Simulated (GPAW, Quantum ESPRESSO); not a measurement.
Entries from a set of simulations; values are calculated unless marked as measured.

```
! title: Near-edge structure at the O K edge of Sr2GaSbO6 (Fm-3m)
! method: X-ray absorption near-edge structure, plane-wave PAW LDA, one-electron final states by a Lanczos continued fraction (and 3 further levels or steps)
! program: Quantum ESPRESSO 7.5
! settings of one run: absorber element O, edge K, core hole XCH, operator dipole, 7×7×7 k-mesh, broadening Lorentzian half width 0.4 eV, core width tabulated 0.1559 eV, cutoff 50 Ry, hole distance 5.641 Å
! notes: The same cell was also set up in GPAW; that part failed, was judged unsound or used a data set known to give false states; its runs are listed without their results. 2 further runs of this session are left out of this account as redundant. The holes are only 5.6 Å apart, so the shape is probably not converged with cell size; no larger cell was run here. The structure is a computed Materials Project entry and may be a hypothetical form.
! absorber and edge: O K, atom 5 of the ground-state input (counted from 1)
! surroundings: 1 Sb at 1.99 Å and 1 Ga at 2.00 Å (linear, site symmetry 4mm)
! highest intensity below 16 eV: 3.8 eV above the zero, height 2.06
! photon energy of the zero, with the added terms: 525.5 eV (raw 534.3 eV; LDA puts this hole about 4 eV below PBE, itself good to a few eV)
CELL_PARAMETERS angstrom
0.00000 3.98872 3.98872
3.98872 0.00000 3.98872
3.98872 3.98872 0.00000
ATOMIC_POSITIONS crystal
Sb 0.50000 0.50000 0.50000
Sr 0.75000 0.75000 0.75000
Sr 0.25000 0.25000 0.25000
Ga 0.00000 0.00000 0.00000
O 0.25011 0.74989 0.74989
O 0.25011 0.74989 0.25011
O 0.74989 0.25011 0.25011
O 0.74989 0.74989 0.25011
O 0.25011 0.25011 0.74989
O 0.74989 0.25011 0.74989
```

Measured cost of this study's runs, whether or not they are used above (LDA, Sr2GaSbO6, 10 atoms), on shared hosts:

| program | run | k-mesh | cutoff | core hole | hardware | runs | wall time |
| --- | --- | --- | --- | --- | --- | --- | --- |
| Quantum ESPRESSO's pw.x | SCF | 6×6×6 | 50 Ry | – | 4 MPI ranks of Arm Neoverse V1 | 2 | 50 to 99 s each |
| Quantum ESPRESSO's xspectra.x | absorption spectrum | 7×7×7 | 50 Ry | – | 4 MPI ranks of Arm Neoverse V1 | 1 | 6.2 min |
| Quantum ESPRESSO's xspectra.x | a stored spectrum broadened anew | 7×7×7 | 50 Ry | – | 1 thread of Arm Neoverse V1 | 1 | 8.7 s |
| Quantum ESPRESSO's ld1.x | pseudopotential | – | – | XCH | 1 thread of Arm Neoverse V1 | 1 | 0.64 s |
| Quantum ESPRESSO's pw.x | SCF | 6×6×6 | 50 Ry | XCH | 4 MPI ranks of Arm Neoverse V1 | 2 | 72 s each |
| Quantum ESPRESSO's xspectra.x | absorption spectrum | 7×7×7 | 50 Ry | XCH | 4 MPI ranks of Arm Neoverse V1 | 1 | 5.5 min |
| Quantum ESPRESSO's xspectra.x | a stored spectrum broadened anew | 7×7×7 | 50 Ry | XCH | 1 thread of Arm Neoverse V1 | 1 | 8.4 s |

Each time is that of one step. Some steps read the files of earlier runs, which need not all be listed here.

[Logs are printed without paths, hosts, clocks, repeated set-up lines and the standing remarks that a program may print on its own settings, such as how far it seeks lower states.]

[Hosts, paths, dates, database ids (printed as entryN), source tags and the programs' standing remarks are cut or masked in the printed files.]

[Lists of maxima count a maximum above −3 eV only where it reaches 4 % of the highest in the window and stands out from its surroundings by 2 % of it (1.5 % where it reaches 55 %); shoulders and weaker maxima are passed over, and of the rest the first, up to two pre-edge ones and the few strongest are named.]
